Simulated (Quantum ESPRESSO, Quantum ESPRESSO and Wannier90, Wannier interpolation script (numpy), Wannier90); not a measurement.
**HfN: intrinsic spin Hall effect**

How well does HfN turn a charge current into a spin current?

Calculated with Quantum ESPRESSO and Wannier90; PBE, plane waves, spinors with spin–orbit coupling; Wannier interpolation.

The database entry behind the starting cell differs from later determinations by our own check (about 0.3 % short), so it need not match the best structure at ambient conditions.

### 1. The starting structure

The structure is cubic, space group Fm-3m (No. 225). The conventional cell has a = 4.512 Å, b = 4.512 Å, c = 4.512 Å, α = 90.00°, β = 90.00°, γ = 90.00°. Nearest to Hf lie 6 N at 2.26 Å. Nearest to N lie 6 Hf at 2.26 Å. Farther neighbours and most contacts between anions are not listed.

The cell is taken from the Crystallography Open Database. 

### 2. SCF on spinors

Without spin–orbit coupling the spin Hall conductivity of a non-magnetic crystal vanishes, so the run uses two-component states. It also sets the energy scale for the windows of the Wannier step.

scf.in

```
&control
  calculation = 'scf', prefix = 'w', outdir = './tmp', pseudo_dir = './pseudo'
/
&system
  ibrav = 0, nat = 2, ntyp = 2
  ecutwfc = 71
  occupations = 'smearing', smearing = 'fd', degauss = 0.003675
  nbnd = 31
  noncolin = .true., lspinorb = .true.
/
&electrons
  conv_thr = 1e-09, mixing_beta = 0.4, mixing_mode = 'plain', electron_maxstep = 100
/
CELL_PARAMETERS angstrom
 0.00000000 2.25600000 2.25600000
 2.25600000 0.00000000 2.25600000
 2.25600000 2.25600000 0.00000000
ATOMIC_SPECIES
 Hf 1.0 Hf.upf
 N 1.0 N.upf
ATOMIC_POSITIONS crystal
 Hf 0.00000000 0.00000000 0.00000000
 N 0.50000000 0.50000000 0.50000000
K_POINTS automatic
 8 8 8 0 0 0
```

Command:

```console
> OMP_NUM_THREADS=1 mpirun -n 4 pw.x -nk 4 -in scf.in > scf.out
```

Output:

```text
[excerpt: banner, timings and solver notes left out]
Program PWSCF v.7.5 starts
     bravais-lattice index     =            0
     lattice parameter (alat)  =       6.0291  a.u.
     unit-cell volume          =     154.9687 (a.u.)^3
     number of atoms/cell      =            2
     number of atomic types    =            2
     number of electrons       =        17.00
     number of Kohn-Sham states=           31
     kinetic-energy cutoff     =      71.0000  Ry
     charge density cutoff     =     284.0000  Ry
     scf convergence threshold =      1.0E-09
     mixing beta               =       0.4000
     number of iterations used =            8  plain     mixing
     Exchange-correlation= PBE
                           (   1   4   3   4   0   0   0)
     Non magnetic calculation with spin-orbit
     celldm(1)=   6.029107  celldm(2)=   0.000000  celldm(3)=   0.000000
     celldm(4)=   0.000000  celldm(5)=   0.000000  celldm(6)=   0.000000
     crystal axes: (cart. coord. in units of alat)
               a(1) = (   0.000000   0.707107   0.707107 )
               a(2) = (   0.707107   0.000000   0.707107 )
               a(3) = (   0.707107   0.707107   0.000000 )
     reciprocal axes: (cart. coord. in units 2 pi/alat)
               b(1) = ( -0.707107  0.707107  0.707107 )
               b(2) = (  0.707107 -0.707107  0.707107 )
               b(3) = (  0.707107  0.707107 -0.707107 )
     PseudoPot. # 1 for Hf read from file:
     ./pseudo/Hf.upf
     Pseudo is Norm-conserving + core correction, Zval = 12.0
     Generated using ONCVPSP code by D. R. Hamann
     PseudoPot. # 2 for N  read from file:
     ./pseudo/N.upf
     Pseudo is Norm-conserving + core correction, Zval =  5.0
     Generated using ONCVPSP code by D. R. Hamann
     atomic species   valence    mass     pseudopotential
     Hf               12.00     1.00000     Hf( 1.00)
     N                 5.00     1.00000     N ( 1.00)
     48 Sym. Ops., with inversion, found
   Cartesian axes
     site n.     atom                  positions (alat units)
         1        Hf     tau(   1) = (   0.0000000   0.0000000   0.0000000  )
         2        N      tau(   2) = (   0.7071068   0.7071068   0.7071068  )
     number of k points=    29  Fermi-Dirac smearing, width (Ry)=  0.0037
                       cart. coord. in units 2pi/alat
        k(    1) = (   0.0000000   0.0000000   0.0000000), wk =   0.0019531
        k(    2) = (   0.0883883   0.0883883  -0.0883883), wk =   0.0156250
[... cut ...]
    17.3846  17.3846  22.8667  22.8667  23.3954  23.3954  23.9013  23.9013
    25.1643  25.1643  28.0821  28.0821  29.4481  29.4481  33.3447
          k =-0.0884-0.4419 0.6187 (  1574 PWs)   bands (ev):
   -43.6307 -43.6307 -18.1364 -18.1364 -10.7702 -10.7702 -10.4659 -10.4659
     3.0686   3.0686  12.2624  12.2624  13.1947  13.1947  13.6833  13.6833
    18.6814  18.6814  21.5930  21.5930  23.9236  23.9236  24.6976  24.6976
    25.6419  25.6419  28.5711  28.5711  29.8479  29.8479  32.4664
          k = 0.0000-0.3536 0.5303 (  1564 PWs)   bands (ev):
   -43.6337 -43.6337 -18.1277 -18.1277 -10.7734 -10.7734 -10.4319 -10.4319
     3.2715   3.2715  11.7102  11.7102  13.1114  13.1114  13.4707  13.4707
    20.1683  20.1683  20.5514  20.5514  23.3845  23.3845  24.2470  24.2470
    26.5631  26.5631  29.4385  29.4385  29.8605  29.8605  31.5702
          k =-0.7071 0.1768-0.0000 (  1580 PWs)   bands (ev):
   -43.6277 -43.6277 -18.1445 -18.1445 -10.7819 -10.7819 -10.4709 -10.4709
     2.6939   2.6939  13.1235  13.1235  13.8447  13.8447  13.9421  13.9421
    17.1968  17.1968  22.8282  22.8282  23.7702  23.7702  24.5022  24.5022
    25.3031  25.3031  27.4072  27.4072  29.0912  29.0912  33.6063
          k =-0.7071 0.3536 0.0000 (  1564 PWs)   bands (ev):
   -43.6276 -43.6276 -18.1453 -18.1453 -10.7241 -10.7241 -10.5554 -10.5554
     3.0305   3.0305  12.6506  12.6506  13.0362  13.0362  13.6361  13.6361
    19.9126  19.9126  20.0411  20.0411  24.1496  24.1496  24.7591  24.7591
    25.0949  25.0949  29.3498  29.3498  31.0192  31.0193  31.5931
     the Fermi energy is    18.8374 ev
!    total energy              =    -134.06530228 Ry
     estimated scf accuracy    <          1.9E-10 Ry
     smearing contrib. (-TS)   =      -0.00048465 Ry
     internal energy E=F+TS    =    -134.06481763 Ry
     The total energy is F=E-TS. E is the sum of the following terms:
     one-electron contribution =      -6.52181563 Ry
     hartree contribution      =      13.60691859 Ry
     xc contribution           =     -34.93804521 Ry
     ewald contribution        =    -106.21187538 Ry
     convergence has been achieved in  11 iterations
     XML data file, charge density, pseudopotentials, collected wavefunctions
     Called by init_run:
     Called by electrons:
     Called by c_bands:
     Called by *egterg:
     Called by h_psi:
                                        0.00s GPU  (     335 calls)
     General routines
     Parallel routines
=------------------------------------------------------------------------------=
   JOB DONE.
=------------------------------------------------------------------------------=
=------------------------------------------------------------------------------=
   JOB DONE.
=------------------------------------------------------------------------------=
```

Elapsed: 20 s, on 4 MPI ranks of Arm Neoverse V1, shared host; 79 s of CPU time.

This step gave:

| Item | Value |
| --- | --- |
| Fermi energy | 18.84 eV |

The run, held to time reversal, converged; its Fermi energy lies at 18.84 eV on this program's zero.

### 3. States along a path

A path that lies mostly off the mesh serves as the test of the interpolation.

bands.in

```
&control
  calculation = 'bands', prefix = 'w', outdir = './tmp', pseudo_dir = './pseudo', verbosity = 'low'
/
&system
  ibrav = 0, nat = 2, ntyp = 2
  ecutwfc = 71
  occupations = 'smearing', smearing = 'fd', degauss = 0.003675
  nbnd = 31
  noncolin = .true., lspinorb = .true.
/
&electrons
  conv_thr = 1e-09, mixing_beta = 0.4, mixing_mode = 'plain', electron_maxstep = 100, diago_full_acc = .true.
/
CELL_PARAMETERS angstrom
 0.00000000 2.25600000 2.25600000
 2.25600000 0.00000000 2.25600000
 2.25600000 2.25600000 0.00000000
ATOMIC_SPECIES
 Hf 1.0 Hf.upf
 N 1.0 N.upf
ATOMIC_POSITIONS crystal
 Hf 0.00000000 0.00000000 0.00000000
 N 0.50000000 0.50000000 0.50000000
K_POINTS crystal_b
6
 0.00000000 0.00000000 0.00000000 10
 0.50000000 0.00000000 0.50000000 10
 0.62500000 0.25000000 0.62500000 10
 0.37500000 0.37500000 0.75000000 10
 0.00000000 0.00000000 0.00000000 10
 0.50000000 0.50000000 0.50000000 10
```

Command:

```console
> OMP_NUM_THREADS=1 mpirun -n 4 pw.x -nk 4 -in bands.in > bands.out
```

Output:

```text
[excerpt: banner, timings and solver notes left out]
[banner, memory and clock lines left out]
     bravais-lattice index     =            0
     lattice parameter (alat)  =       6.0291  a.u.
     unit-cell volume          =     154.9687 (a.u.)^3
     number of atoms/cell      =            2
     number of atomic types    =            2
     number of electrons       =        17.00
     number of Kohn-Sham states=           31
     kinetic-energy cutoff     =      71.0000  Ry
     charge density cutoff     =     284.0000  Ry
     Exchange-correlation= PBE
[...]
21.6646  21.6646  22.3387  22.3387  22.5407  22.5407  23.5898  23.5898
    27.4543  27.4543  27.5560  27.5560  31.0324  31.0324  31.4330
          k = 0.3536 0.3536 0.3536 (  1538 PWs)   bands (ev):
   -43.6484 -43.6484 -18.0903 -18.0903 -10.8792 -10.8792 -10.1242 -10.1242
     4.0968   4.0968   9.9203   9.9203  12.5828  12.5828  12.6389  12.6389
    22.0672  22.0672  22.4871  22.4871  22.7184  22.7184  23.2245  23.2245
    27.7047  27.7047  27.8027  27.8027  31.0199  31.0199  31.0704
     XML data file, pseudopotentials, collected wavefunctions
                                        0.00s GPU  (     633 calls)
                                        0.00s GPU  (     633 calls)
```

Elapsed: 21 s, on 4 MPI ranks; 83 s of CPU time.

### 4. Non-self-consistent run

This interface needs every point of a uniform mesh, without symmetry, and many empty states for the outer window.

nscf.in

```
&control
  calculation = 'nscf', prefix = 'w', outdir = './tmp', pseudo_dir = './pseudo', verbosity = 'low'
/
&system
  ibrav = 0, nat = 2, ntyp = 2
  ecutwfc = 71
  occupations = 'smearing', smearing = 'fd', degauss = 0.003675
  nbnd = 40
  noncolin = .true., lspinorb = .true.
  nosym = .true., noinv = .true.
/
&electrons
  conv_thr = 1e-09, mixing_beta = 0.4, mixing_mode = 'plain', electron_maxstep = 100, diago_full_acc = .true.
/
CELL_PARAMETERS angstrom
 0.00000000 2.25600000 2.25600000
 2.25600000 0.00000000 2.25600000
 2.25600000 2.25600000 0.00000000
ATOMIC_SPECIES
 Hf 1.0 Hf.upf
 N 1.0 N.upf
ATOMIC_POSITIONS crystal
 Hf 0.00000000 0.00000000 0.00000000
 N 0.50000000 0.50000000 0.50000000
K_POINTS crystal
125
 0.0000000000 0.0000000000 0.0000000000 0.00800000
 0.0000000000 0.0000000000 0.2000000000 0.00800000
 0.0000000000 0.0000000000 0.4000000000 0.00800000
 ... (the rest of the uniform mesh)
```

Command:

```console
> OMP_NUM_THREADS=1 mpirun -n 4 pw.x -nk 4 -in nscf.in > nscf.out
```

Output:

```text
[excerpt: banner, timings and solver notes left out]
[banner, memory and clock lines left out]
     bravais-lattice index     =            0
     lattice parameter (alat)  =       6.0291  a.u.
     unit-cell volume          =     154.9687 (a.u.)^3
     number of atoms/cell      =            2
     number of atomic types    =            2
     number of electrons       =        17.00
     number of Kohn-Sham states=           40
     kinetic-energy cutoff     =      71.0000  Ry
     charge density cutoff     =     284.0000  Ry
[...]
Dense  grid:    12387 G-vectors     FFT dimensions: (  36,  36,  36)
     The potential is recalculated from file :
     ./tmp/w.save/charge-density
     Starting wfcs are   28 randomized atomic wfcs +   12 random wfcs
     Band Structure Calculation
     End of band structure calculation
     Number of k-points >= 100: set verbosity='high' to print the bands.
     the Fermi energy is    18.9312 ev
     (compare with:    18.8374 eV, computed in scf)
     XML data file, pseudopotentials, collected wavefunctions
                                        0.00s GPU  (    1644 calls)
                                        0.00s GPU  (    1644 calls)
```

Elapsed: 74 s, on 4 MPI ranks.

### 5. Overlaps, projections and spin matrices

Overlaps between neighbouring points give spreads and the position operator; the spin matrices serve the spin current.

pw2wan.in

```
&inputpp
  outdir = './tmp', prefix = 'w', seedname = 'w'
  write_mmn = .true., write_amn = .true., write_spn = .true., spn_formatted = .true.
/
```

Command:

```console
> OMP_NUM_THREADS=1 mpirun -n 4 pw2wannier90.x -in pw2wan.in > pw2wannier90.out
```

Output:

```text
[excerpt: banner, timings and solver notes left out]
[banner, memory and clock lines left out]
     Reading nscf_save data
     ./tmp/w.save/
     IMPORTANT: XC functional enforced from input :
     Exchange-correlation= PBE
                           (   1   4   3   4   0   0   0)
     Any further DFT definition will be discarded
     Please, verify this is what you really want
     Reading collected, re-writing distributed wavefunctions
      Spin CASE ( non-collinear )
  Wannier mode is: standalone
  -----------------
  *** Reading nnkp
  -----------------
[...]
0.000000    0.000000    0.000000  2  1  1    1.000000
[... cut ...]
  *** Compute  A projections
  Number of local k points =      125
  AMN calculated
  ---------------
  *** Compute  M
  ---------------
  Number of local k points =      125
  MMN calculated
  ------------------
  *** Compute  Spin
  ------------------
  Number of local k points =      125
  SPIN calculated
  *** Orbital terms are not computed
  *** SHC terms are not computed
  ----------------
  *** Write bands
  ----------------
  *** Plot info is not printed
  *** Parity info is not printed
  ------------
  *** Stop pp
  ------------
     Internal routines:
     Internal routines:
```

Run time: 19 s. Hardware: 4 MPI ranks; 74 s of CPU time.

### 6. Wannier90

The subspace is chosen for smoothness across the zone with the frozen states kept; with no localisation steps the functions are the projections of the trial orbitals on that subspace.

w.win

```
num_wann = 20
num_bands = 32
exclude_bands = 1-8
dis_win_max = 42.12
dis_froz_max = 20.78
dis_num_iter = 100
dis_conv_tol = 1e-7
dis_mix_ratio = 0.8
num_iter = 0
conv_tol = 1e-6
conv_window = 4
num_print_cycles = 50
guiding_centres = true
spinors = true
spn_formatted = true
write_u_matrices = true
begin projections
f=0.000000,0.000000,0.000000:s;d
f=0.500000,0.500000,0.500000:s;p
end projections
begin unit_cell_cart
ang
 0.00000000 2.25600000 2.25600000
 2.25600000 0.00000000 2.25600000
 2.25600000 2.25600000 0.00000000
end unit_cell_cart
begin atoms_frac
Hf 0.00000000 0.00000000 0.00000000
N 0.50000000 0.50000000 0.50000000
end atoms_frac
mp_grid = 5 5 5
begin kpoints
 0.0000000000 0.0000000000 0.0000000000
 0.0000000000 0.0000000000 0.2000000000
 0.0000000000 0.0000000000 0.4000000000
 ... (the rest of the uniform mesh)
end kpoints
```

Command:

```console
> OMP_NUM_THREADS=1 mpirun -n 4 wannier90.x w > wannier90.out
```

Output:

```text
[excerpt: banners, tables of k-points and intermediate centres left out]
                                    SYSTEM
                                    ------
                              Lattice Vectors (Ang)
                    a_1     0.000000   2.256000   2.256000
                    a_2     2.256000   0.000000   2.256000
                    a_3     2.256000   2.256000   0.000000
                   Unit Cell Volume:      22.96399  (Ang^3)
                        Reciprocal-Space Vectors (Ang^-1)
                    b_1    -1.392550   1.392550   1.392550
                    b_2     1.392550  -1.392550   1.392550
                    b_3     1.392550   1.392550  -1.392550
 *----------------------------------------------------------------------------*
 |   Site       Fractional Coordinate          Cartesian Coordinate (Ang)     |
 +----------------------------------------------------------------------------+
 | hf   1   0.00000   0.00000   0.00000   |    0.00000   0.00000   0.00000    |
 | n    1   0.50000   0.50000   0.50000   |    2.25600   2.25600   2.25600    |
 *----------------------------------------------------------------------------*
                                ------------
                                K-POINT GRID
                                ------------
             Grid size =  5 x  5 x  5      Total points =  125
 *---------------------------------- MAIN ------------------------------------*
 |  Number of Wannier Functions               :                20             |
 |  Number of Objective Wannier Functions     :                20             |
 |  Number of input Bloch states              :                32             |
[... cut ...]
[... further iterations ...]
             <<<      Delta < 1.000E-07  over  3 iterations     >>>
             <<< Disentanglement convergence criteria satisfied >>>
        Final Omega_I    22.01929912 (Ang^2)
 +----------------------------------------------------------------------------+
 Writing checkpoint file w.chk... done
 *------------------------------- WANNIERISE ---------------------------------*
[... further iterations ...]
 | Iter  Delta Spread     RMS Gradient      Spread (Ang^2)  |<-- CONV
 +--------------------------------------------------------------------+<-- CONV
 Initial State
      0     0.256E+02     0.0000000000       25.5776757034  <-- CONV
 Final State
  WF centre and spread    1  ( -0.000000,  0.000000, -0.000000 )     2.46460445
  WF centre and spread    2  (  0.000000,  0.000000,  0.000000 )     2.46460445
  WF centre and spread    3  ( -0.000000,  0.000000,  0.000000 )     1.11732479
  WF centre and spread    4  (  0.000000,  0.000000,  0.000000 )     1.11732479
  WF centre and spread    5  ( -0.000000, -0.000000,  0.000000 )     1.60598594
  WF centre and spread    6  ( -0.000000, -0.000000,  0.000000 )     1.60598594
  WF centre and spread    7  (  0.000000,  0.000000, -0.000000 )     1.60598594
  WF centre and spread    8  ( -0.000000,  0.000000,  0.000000 )     1.60598594
  WF centre and spread    9  ( -0.000000, -0.000000,  0.000000 )     1.11732510
  WF centre and spread   10  ( -0.000000,  0.000000,  0.000000 )     1.11732511
  WF centre and spread   11  ( -0.000000,  0.000000,  0.000000 )     1.60598358
  WF centre and spread   12  (  0.000000,  0.000000,  0.000000 )     1.60598358
  WF centre and spread   13  (  2.256000,  2.256000,  2.256000 )     0.76647454
  WF centre and spread   14  (  2.256000,  2.256000,  2.256000 )     0.76647454
  WF centre and spread   15  (  2.256000,  2.256000,  2.256000 )     0.83505027
  WF centre and spread   16  (  2.256000,  2.256000,  2.256000 )     0.83505027
  WF centre and spread   17  (  2.256000,  2.256000,  2.256000 )     0.83505162
  WF centre and spread   18  (  2.256000,  2.256000,  2.256000 )     0.83505162
  WF centre and spread   19  (  2.256000,  2.256000,  2.256000 )     0.83505162
  WF centre and spread   20  (  2.256000,  2.256000,  2.256000 )     0.83505162
  Sum of centres and spreads ( 18.048000, 18.048000, 18.048000 )    25.57767570
         Spreads (Ang^2)       Omega I      =    22.019299117
        ================       Omega D      =     0.000427693
                               Omega OD     =     3.557948893
    Final Spread (Ang^2)       Omega Total  =    25.577675703
 Writing checkpoint file w.chk... done
 *---------------------------------------------------------------------------*
 |                               PLOTTING                                    |
 *---------------------------------------------------------------------------*
 All done: wannier90 exiting
```

Numbers from this step:

```yaml
gauge_invariant_spread: 22.02 Å²
diagonal_spread: 4.28e-4 Å²
off_diagonal_spread: 3.558 Å²
total_spread: 25.58 Å²
```

[end of part 1 of 2]

[Logs and program files are shortened in this print: banners, set-up blocks, solver, clock and traceback lines can be left out without a mark of their own.]

[Logs are printed without paths, hosts, clocks, repeated set-up lines and the standing remarks that a program may print on its own settings, such as how far it seeks lower states.]

[Hosts, paths, dates, database ids (printed as entryN), source tags and the programs' standing remarks are cut or masked in the printed files.]

[Where a cell is said to come from a database of computed structures, the database is the Materials Project.]

[Lattice constants of own cells that a recipe calls measured were typed without a cited source.]
